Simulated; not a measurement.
# Angle-resolved view of the (001) face of In (8-atom slab)

How far below the vacuum do the levels of the (001) face of In (8-atom slab) lie, and where along the normal do they sit?

Program: an electronic-structure code. Level of theory: DFT, PBEsol, plane-wave PAW, default files, scalar-relativistic, in the first sound run; inputs show where later runs differ. Results are calculated unless marked as measured.

## (1) The starting structure

It takes space group I4/mmm (No. 139, tetragonal). Conventional cell: a = 3.251 Å, b = 3.251 Å, c = 4.947 Å, α = 90.00°, β = 90.00°, γ = 90.00°. In has 12 In at 3.25 to 3.38 Å nearest.

As a file:

```cif
data_structure
_symmetry_space_group_name_H-M 'P 1'
_symmetry_Int_Tables_number 1
_cell_length_a 3.3769
_cell_length_b 3.3769
_cell_length_c 3.3769
_cell_angle_alpha 122.453
_cell_angle_beta 122.453
_cell_angle_gamma 85.801
_cell_volume 26.14
loop_
_atom_site_label
_atom_site_type_symbol
_atom_site_fract_x
_atom_site_fract_y
_atom_site_fract_z
_atom_site_occupancy
In1 In 0.00000 0.00000 0.00000 1
```

## (2) The crystal that the slab is cut from

The crystal itself, as given and without relaxation, is the reference for what the surface changes.

File input.yaml:

```yaml
crystal:
  lattice:
    - [-1.62547, 1.62547, 2.4737]
    - [1.62547, -1.62547, 2.4737]
    - [1.62547, 1.62547, -2.4737]
  atoms:
    - { symbol: In, position: [0.0, 0.0, 0.0] }
kpoints:
  mp_grid: { grid: [18, 18, 18] }
scf:
  occupations: { method: fermi_dirac, width: 0.05 }
  n_extra_bands: 12
hamiltonian:
  xc: pbesol
  pseudopotentials: { kind: paw }
output:
  forces: true
  stress: true
  efg: { contact_densities: true }
  dos:
    projected: true
    de: 0.05
    e_range: [-30, 12]
    nscf_kmesh: { grid: [24, 24, 24] }
```

On the command line:

```bash
$ dft run input.yaml --threads 4 --pin off --max-ram 8192MiB --backend cpu --events-out ev --progress --plain --runs-dir out
```

Numbers of over 12 decimals in the logs are rounded to 6 here.

Output:

```text
scf.n_extra_bands = 12 over 7 filled bands (N_el = 13.0): the run solves 19 bands
In: output.efg is read without spin–orbit coupling, which moves field gradients at and beside such atoms by some per cent and up to a factor of two; PAW files take it under magnetization.noncollinear and magnetization.spin_orbit
Engine: dft, aarch64-unknown-linux-gnu
Pseudopotentials: kind: paw
Pseudopotential: In, paw, valence charge 13, recommended cutoff 420 eV (normal), In.paw
Functional definition: PBEsol
  exchange = pbesol_x
  correlation = pbesol_c
Crystal: 1 atoms, lattice volume = 26.144 Å³
Basis set: ecut = 420 eV, 533 PW (Γ), exchange–correlation on 48×48×48 points (8 copies of the dense FFT grid, shifted against one another)
Bands: 19, of which v1, the nominal top of the filled ones, is band 7 counted from 1 (6 counted from 0)
Symmetry: 16 space group operations
Space group: I4/mmm (ITA 139), of the structure as read, at distance tolerance 3.0e-5 Å
k-points: 480 of 5832
Non-local potential: In, projectors of the file, l = 0: 2, l = 1: 2, l = 2: 2, l = 3: 2
PAW form: soft (Blöchl's): semilocal exchange-correlation on the pseudo side does not see the compensation charge
PAW frozen core: In, regenerated for the run's functional, and the local potential with it (the file was generated under x = pbe(κ = 0.804, μ = 0.219515), c = pbe(β = 0.066725))
PAW one-centre angular grid: In, 590 points (default); XC on 64 Gauss nodes
Initial density: superposition of atomic densities (neutral atoms: chi_scale 0, normalization atom), corrected by the library's trained network
Initial wavefunctions: pseudopotential atomic-orbital guess
Functional: x = pbesol(κ = 0.804, μ = 0.123457), c = pbesol(β = 0.046)
SCF iter   1: F=—  HF=-5525.408766 eV  |F-HF|=—  |Δ(HF+E_count)|=         —  Δρ=3.16e-3  dr2=2.51e-3  ethr=1.77e-3  ⟨swp⟩=5.2  Hψ=46201  notcnv=0  defer=1057
preconditioner: auto → none  [metal: Δε(μ)=0.010 eV  Ē_g=28.775 eV  σ=0.050 eV  W_gap=0.05  n_scr=8 (ndim 8)  ℏωp=26.2 eV  f_vac=0.000  D(μ)=0.52/eV (n_scr^D=0)  sad-step TF]
SCF iter   2: F=—  HF=-5525.407225 eV  |F-HF|=—  |Δ(HF+E_count)|=   1.54e-3  Δρ=1.20e-3  dr2=4.92e-4  ethr=1.93e-5  ⟨swp⟩=1.1  Hψ=13030  notcnv=0  defer=1906
SCF iter   3: F=—  HF=-5525.407028 eV  |F-HF|=—  |Δ(HF+E_count)|=   1.97e-4  Δρ=3.33e-4  dr2=1.47e-5  ethr=3.78e-6  ⟨swp⟩=2.2  Hψ=9136  notcnv=0  defer=1906
SCF iter   4: F=—  HF=-5525.407024 eV  |F-HF|=—  |Δ(HF+E_count)|=   4.45e-6  Δρ=4.64e-5  dr2=6.60e-7  ethr=1.13e-7  ⟨swp⟩=2.0  Hψ=8873  notcnv=0  defer=1906
iter 5 did not close the SCF: its close was put off for the readings that it lacked (scf_convergence_deferred on its scf_iter line)
SCF iter   5: F=-5525.407023 eV  HF=-5525.407023 eV  |F-HF|=3.90e-9  |Δ(HF+E_count)|=   2.71e-7  Δρ=4.63e-6  dr2=7.28e-9  ethr=5.08e-9  ⟨swp⟩=2.1  Hψ=9173  notcnv=0  defer=1906
SCF iter   6: F=-5525.407023 eV  HF=-5525.407023 eV  |F-HF|=9.82e-11  |Δ(HF+E_count)|=  5.56e-10  Δρ=5.54e-7  dr2=9.06e-11  ethr=5.60e-11  ⟨swp⟩=7.1  Hψ=44488  notcnv=0
SCF 1 converged in 6 iterations: F = -5525.407023 eV  dr2 = 9.06e-11
  greatest PAW one-centre occupation: 0.982 electrons in one spin orbital (limit 2), on the In atom at site 0 (counted from 0), in its partial waves of l = 2
NSCF: frozen V_eff on 1063 k-points
SCF converged after 6 iterations
Free energy (F): -5525.407023 eV
Harris-Foulkes:  -5525.407023 eV  (|F-HF|=9.82e-11)
Internal energy: -5525.402829 eV  (E = F + TS)
E sigma→0 (E₀):  -5525.404926 eV
Entropy (-TS):   -0.004194 eV (-4.194 meV/atom)
Fermi energy:    10.082640 eV
--- Per-component energies (eV) ---
  E_band       = -24.723676
  E_kinetic    = 241.592971
  E_local      = -1075.669919  (includes V_loc(G=0)·N_el)
  E_nonlocal   = 367.366447
  E_hartree    = 420.478692
  E_xc         = -214.107243
  E_vxc        = -100.483373  (∫ρ·V_xc dr)
  E_paw        = -4081.332557  (= ΣΔE_a)
  E_vpaw       = -298.487590  (= ΣTr[D̂ρ^β])
  E_aug_tail   = 0.000025  (compensation charges beyond the density's cutoff)
  E_ewald      = -1183.967147
  E_core_change = 0.235902  (= ΣΔE_core)
  E_smearing   = -0.004194  (= −TS)
  E_closure    = 0.000000  (closes the sum)
  Σ components = -5525.407023   (vs F -5525.407023, Δ=0.00e0)
--- Forces (eV/Å), atoms counted from 1 ---
  atom   1  In     0.00000000     0.00000000     0.00000000
  max |Σ_I F_I| component: 9.86e-32 eV/Å
--- Stress (GPa, compression-positive) ---
       -1.008398      -0.000000      -0.000000
       -0.000000      -1.008398       0.000000
       -0.000000       0.000000      -0.851299
  P = ⅓ Tr σ = -0.9560 GPa (-9.560 kbar)
--- PAW observables at the nuclei: V_zz in 10²¹ V/m², potentials from the cell's mean, atoms counted from 1 ---
  atom   1  In V_zz =    +2.113633   η = 0.0000   by run symmetry: allowed
            electrostatic potential = -7940.143692 V   contact ρ = 1131425.843998 e/Å³
--- Band table (eV; the first three rows and the last of 480) ---
  k-point 0: bands = [... 3 lower, -4.3412, -4.2357, 0.5296, 20.6203, 20.6203, 20.7905, 21.6696, 24.0478, ... 8 higher]
  k-point 1: bands = [... 3 lower, -4.3375, -4.2414, 0.6240, 19.9944, 20.1706, 20.2600, 21.2172, 24.7678, ... 8 higher]
  k-point 2: bands = [... 3 lower, -4.3307, -4.2556, 0.9087, 18.8047, 19.0046, 19.4414, 20.4087, 24.5568, ... 8 higher]
  k-point 479: bands = [... 3 lower, -4.1004, -4.1004, 7.1525, 7.4105, 14.8119, 14.8119, 18.2800, 18.2973, ... 8 higher]
```

It took 6.2 s on 4 threads of Arm Neoverse V2, shared host; peak memory 0.5 GiB; 22 s of CPU time.

The column dr2 measures how far the density is from self-consistency, as an energy; F and HF (Harris–Foulkes) agree once it is small.

This step gave:

| Quantity | Value |
| --- | --- |
| free energy | -5525.4070 eV |
| energy at zero smearing | -5525.4049 eV |
| smearing term TS | 0.004194 eV |
| Fermi energy | 10.08 eV |
| symmetry operations | 16 |
| pressure | -0.9560 GPa |
| zero of energy | Fermi level |
| share of occupied states in no projected shell | 0.0014 of the occupied states in the window |
| DOS at the Fermi level | 0.4099 states/eV/cell |

The DOS has structure finer than the step of the table below, so its rows give means over 2 eV, whole bins alone (the curve runs from -16.3 to 11.9 eV). Peaks (eV: height): total -14.6: 25.3, -14.3: 23.3; In 5p -14.6: 0.0967, -0.9: 0.407, 3.9: 0.568; In 5s -14.6: 0.0587, -4.3: 0.253, 0.4: 0.143; In 4d -14.6: 25.2, -14.3: 23.3.

Table of DOS by E, zero at the Fermi level; means over each step; values in states/eV/cell:

| E (eV) | total | In 5p | In 5s | In 4d |
| --- | --- | --- | --- | --- |
| -14 | 5.00 | 0.0140 | 0.00504 | 4.98 |
| -12 | 0 | 0 | 0 | 0 |
| -10 | 0.0215 | 0.00543 | 0.0161 | 0 |
| -8 | 0.188 | 0.0941 | 0.0928 | 7.9e-4 |
| -6 | 0.292 | 0.156 | 0.133 | 0.00276 |
| -4 | 0.373 | 0.158 | 0.210 | 0.00390 |
| -2 | 0.382 | 0.237 | 0.139 | 0.00260 |
| 0 | 0.480 | 0.334 | 0.135 | 0.00296 |
| 2 | 0.528 | 0.390 | 0.112 | 0.00255 |
| 4 | 0.652 | 0.526 | 0.0739 | 0.00196 |
| 6 | 0.569 | 0.468 | 0.0396 | 0.00113 |
| 8 | 0.591 | 0.316 | 0.0222 | 4.4e-4 |
| 10 | 0.781 | 0.175 | 0.00947 | 1.5e-4 |

Maxima picked by a test of local sharpness, so broad peaks and shoulders can be missing; peaks within 0.45 eV of a curve's cut are left out. Valence peaks, by row:

| photon energy (eV) | binding energy (eV) | height (% of the maximum within 13 eV) | main shell | its share (%) |
| --- | --- | --- | --- | --- |
| 21.2 | 0.85 | 100 | In 5p | 99.28 |
| 100 | 14.45 | 20780 | In 4d | 99.96 |
| 100 | 4.25 | 80.61 | In 5s | 74.92 |
| 100 | 3 | 68.16 | In 5s | 74.4 |
| 100 | 0.75 | 65.13 | In 5s | 50.61 |
| 1487 | 14.45 | 20782 | In 4d | 99.96 |
| 1487 | 4.25 | 73.64 | In 5s | 66.35 |
| 1487 | 2.9 | 63.21 | In 5s | 64.33 |
| 1487 | 0.8 | 68.92 | In 5p | 53.65 |
| 8048 | 14.45 | 4061 | In 4d | 99.75 |
| 8048 | 4.25 | 100 | In 5s | 83.1 |
| 8048 | 2.95 | 86.34 | In 5s | 80.51 |
| 8048 | 0.7 | 80.05 | In 5s | 57.27 |

Recipe: projected DOS times atomic cross section and asymmetry factor (unpolarised light, 54.7° from the beam), occupied states only, Fermi edge at 77 K, a Lorentzian width of 0.1 eV growing by 0 eV per eV of binding energy, and a resolution of 0.3 eV. Curves are cut 10 eV under the photon energy, above any shell that the free atom's threshold puts out of reach, or at the lower edge of the window: 11.2 eV at 21.2 eV, 16.3 eV at 100 eV, 16.3 eV at 1486.7 eV and 16.3 eV at 8047.8 eV. Matrix elements of the solid and inelastic losses aren't modelled, nor non-dipole terms, which matter above 3 keV.

How the area divides among the shells (%):

| shell | 21.2 eV | 100 eV | 1486.7 eV | 8047.8 eV |
| --- | --- | --- | --- | --- |
| In 5s | 1.7 | 2.5 | 2.1 | 14.9 |
| In 5p | 98.3 | 0.9 | 1.2 | 4.9 |
| In 4d | 0.0 | 96.6 | 96.7 | 80.2 |

At the Fermi level the DOS is 0.41 states/eV a cell, and on the broadened curves In 5p holds 65 % of the total there.

## (3) Relaxation

System of this step: In. The cell holds 8 atoms: 8 In. Its edges and angles: a = 3.251 Å, b = 3.251 Å, c = 30.316 Å, α = 90.0°, β = 90.0°, γ = 90.0°. It derives from In. How the cell was made: stoichiometric; both faces alike. Regions: L1, 1 atom (1 In); L2, 1 atom (1 In); L3, 1 atom (1 In); mid, 2 atoms (2 In); rest, 3 atoms (3 In). Vacuum lies along c.

The cut or typed positions aren't at rest, and spectra shift with geometry, so the relaxation comes first. 2 atoms are held to stand for the bulk.

File input.yaml:

```yaml
crystal:
  lattice:
    - [3.25094, 0.0, 0.0]
    - [0.0, 3.25094, 0.0]
    - [0.0, 0.0, 30.3159]
  atoms:
    - { symbol: In, position: [1.0, 1.0, 0.785591059] }
    - { symbol: In, position: [0.5, 0.5, 0.703993614] }
    - { symbol: In, position: [1.0, 1.0, 0.622396168] }
    - { symbol: In, position: [0.5, 0.5, 0.540798723] }
    - { symbol: In, position: [1.0, 1.0, 0.459201277] }
    - { symbol: In, position: [0.5, 0.5, 0.377603832] }
    - { symbol: In, position: [1.0, 1.0, 0.296006386] }
    - { symbol: In, position: [0.5, 0.5, 0.214408941] }
kpoints:
  mp_grid: { grid: [10, 10, 1] }
scf:
  occupations: { method: fermi_dirac, width: 0.05 }
  n_extra_bands: 8
hamiltonian:
  xc: pbesol
  pseudopotentials: { kind: paw }
output:
  forces: true
  write_potential: true
  volumetric_format: []
relax:
  f_tol: 0.03
  max_steps: 45
  constraints: [{ sites: [3, 4] }]
```

Output:

```text
[...]
Crystal: 8 atoms, lattice volume = 320.397 Å³
Basis set: ecut = 420 eV, 6317 PW (Γ), exchange–correlation on 48×48×432 points (8 copies of the dense FFT grid, shifted against one another)
Bands: 60, of which v1, the nominal top of the filled ones, is band 52 counted from 1 (51 counted from 0)
Symmetry: 16 space group operations
[...]
k-points: 21 of 100
[...]
SCF iter   1: F=—  HF=-44202.685727 eV  |F-HF|=—  |Δ(HF+E_count)|=         —  Δρ=2.62e-3  dr2=2.04e-1  ethr=1.77e-3  ⟨swp⟩=7.0  Hψ=4959  notcnv=0
[...]
SCF iter   6: F=-44202.665757 eV  HF=-44202.665757 eV  |F-HF|=2.09e-7  |Δ(HF+E_count)|=   1.10e-6  Δρ=7.53e-6  dr2=2.73e-7  ethr=4.46e-9  ⟨swp⟩=9.0  Hψ=10828  notcnv=0
SCF 1 converged in 6 iterations: F = -44202.665757 eV  dr2 = 2.73e-7
[...]
relax step   1: F+E_penalty+E_count = -44202.66575720 eV  Δ(F+E_penalty+E_count) = +0.000e0 eV  max|allowed force component| = 1.129e-1 eV/Å  Δτ_max = 0.0000 Å  (6 SCF iters, dr2 threshold 2.25e-5 eV, accepted)
[...]
iter 1 solved again at ethr=2.75e-5 eV; its pass at ethr=3.10e-3 eV (dr2=2.85e-2 eV) is discarded
[...]
SCF iter   7: F=-44202.690917 eV  HF=-44202.690917 eV  |F-HF|=9.49e-9  |Δ(HF+E_count)|=   2.12e-8  Δρ=1.98e-6  dr2=2.07e-8  ethr=9.62e-11  ⟨swp⟩=10.0  Hψ=9337  notcnv=0
SCF 2 converged in 7 iterations: F = -44202.690917 eV  dr2 = 2.07e-8
relax step   2: F+E_penalty+E_count = -44202.69091746 eV  Δ(F+E_penalty+E_count) = -2.516e-2 eV  max|allowed force component| = 3.491e-2 eV/Å  Δτ_max = 0.1586 Å  (7 SCF iters, accepted)
SCF iter   1: F=—  HF=-44202.691944 eV  |F-HF|=—  |Δ(HF+E_count)|=         —  Δρ=4.81e-4  dr2=7.43e-4  ethr=1.37e-5  ⟨swp⟩=4.6  Hψ=3382  notcnv=0  defer=21
[...]
SCF iter   6: F=-44202.691938 eV  HF=-44202.691938 eV  |F-HF|=1.10e-8  |Δ(HF+E_count)|=   5.43e-8  Δρ=1.49e-6  dr2=2.30e-8  ethr=9.62e-11  ⟨swp⟩=7.9  Hψ=9623  notcnv=0
SCF 3 converged in 6 iterations: F = -44202.691938 eV  dr2 = 2.30e-8
relax step   3: F+E_penalty+E_count = -44202.69193828 eV  Δ(F+E_penalty+E_count) = -1.021e-3 eV  max|allowed force component| = 7.620e-3 eV/Å  Δτ_max = 0.0399 Å  (6 SCF iters, accepted)
NSCF: frozen V_eff on 21 k-points
the band table was solved once a step of the walk had ended and its energy, with any forces and stress, was formed, with the checks that follow a solve (5629 applications of the Hamiltonian). They found nothing against the state; the energy, forces and stress were not computed again (output.eigenvalues in the input reference)
WARN: The output density's exchange-correlation potential varies sharply where the density is thin. Do not read a vacuum level from v_tot or v_xc, or from such a field of the output density. On a cell that repeats whose density bears no net charge and no dipole along the vacuum's axis use v_es (v_loc + v_h of the components); under efield.dipole_correction with no amplitude use v_es + v_field, which holds any externa [...]
SCF converged after 6 iterations
Free energy (F): -44202.691938 eV
[...]
Internal energy: -44202.657869 eV  (E = F + TS)
E sigma→0 (E₀):  -44202.674904 eV
Entropy (-TS):   -0.034070 eV (-4.259 meV/atom)
Fermi energy:    5.137519 eV
[...]
--- Forces (eV/Å), atoms counted from 1 ---
  atom   1  In     0.00000000     0.00000000    -0.00131387
  atom   2  In     0.00000000     0.00000000     0.00761975
  atom   3  In     0.00000000     0.00000000    -0.00696812
  atom   4  In     0.00000000     0.00000000    -0.07617650
  atom   5  In     0.00000000     0.00000000     0.07617650
  atom   6  In     0.00000000     0.00000000     0.00696812
  atom   7  In     0.00000000     0.00000000    -0.00761975
  atom   8  In     0.00000000     0.00000000     0.00131387
  max |Σ_I F_I| component: 5.85e-18 eV/Å
--- Band table (eV; the first three rows and the last of 21) ---
  k-point 0: bands = [... 48 lower, 3.0982, 4.6698, 6.4020, 7.9179, 8.7344, 9.7285, 9.9156, 9.9156, ... 4 higher]
  k-point 1: bands = [... 48 lower, 3.2731, 4.7948, 6.4682, 7.9197, 8.3773, 8.6077, 8.8764, 9.1979, ... 4 higher]
  k-point 2: bands = [... 48 lower, 3.7801, 4.9975, 5.8163, 6.2317, 6.5527, 7.1510, 7.4125, 8.0599, ... 4 higher]
  k-point 20: bands = [... 48 lower, 3.8345, 3.8345, 4.0393, 4.0393, 4.1147, 4.1147, 4.8450, 4.8450, ... 4 higher]
--- Relaxed structure (3 steps of the walk, 3 accepted, 0 SCFs on fresh bases) ---
  F+E_penalty+E_count = -44202.69193828 eV   max|allowed force component| = 7.620e-3 eV/Å
  atoms:
    - { symbol: In, position: [1.0, 1.0, 0.779045] }
    - { symbol: In, position: [0.5, 0.5, 0.699821] }
    - { symbol: In, position: [1.0, 1.0, 0.621712] }
    - { symbol: In, position: [0.5, 0.5, 0.540798723] }
    - { symbol: In, position: [1.0, 1.0, 0.459201] }
    - { symbol: In, position: [0.5, 0.5, 0.378288] }
    - { symbol: In, position: [1.0, 1.0, 0.300179] }
    - { symbol: In, position: [0.5, 0.5, 0.220955] }
```

Run time: 15 s. Hardware: 4 threads; peak memory 0.93 GiB.

The steps of the relaxation:

| step | energy less that of the first step (eV) | largest force component (eV/Å) |
| --- | --- | --- |
| 1 | 0.0000 | 0.1129 |
| 2 | -0.0252 | 0.0349 |
| 3 | -0.0262 | 0.0076 |

Forces are held to the 16 operations that the run works with; a distortion that breaks them can't arise in this run.

The atoms that moved most (Å):

| atom | dx | dy | dz | length |
| --- | --- | --- | --- | --- |
| In8 | 0.000 | 0.000 | 0.198 | 0.198 |
| In1 | 0.000 | 0.000 | -0.198 | 0.198 |
| In7 | 0.000 | 0.000 | 0.127 | 0.127 |
| In2 | 0.000 | 0.000 | -0.127 | 0.127 |
| In6 | 0.000 | 0.000 | 0.021 | 0.021 |
| In3 | 0.000 | 0.000 | -0.021 | 0.021 |

Numbers from this step:

```
free energy               : -44202.6919 eV
energy at zero smearing   : -44202.6749 eV
smearing term TS          : 0.03407 eV
Fermi energy              : 5.138 eV
work function, upper face : 4.086 eV
work function, lower face : 4.086 eV
```

The relaxation ends 3.3 meV an atom lower, with a largest force component of 0.0076 eV/Å on the free atoms.

[end of part 1 of 3]

[Logs are printed without paths, hosts, clocks, repeated set-up lines and the standing remarks that a program may print on its own settings, such as how far it seeks lower states.]

[Hosts, paths, dates, database ids (printed as entryN), source tags and the programs' standing remarks are cut or masked in the printed files.]

[Maps of the electrostatic potential energy from the program leave out the sawtooth potential of an applied field or a dipole correction, so their vacuum need not be flat; work functions include it.]
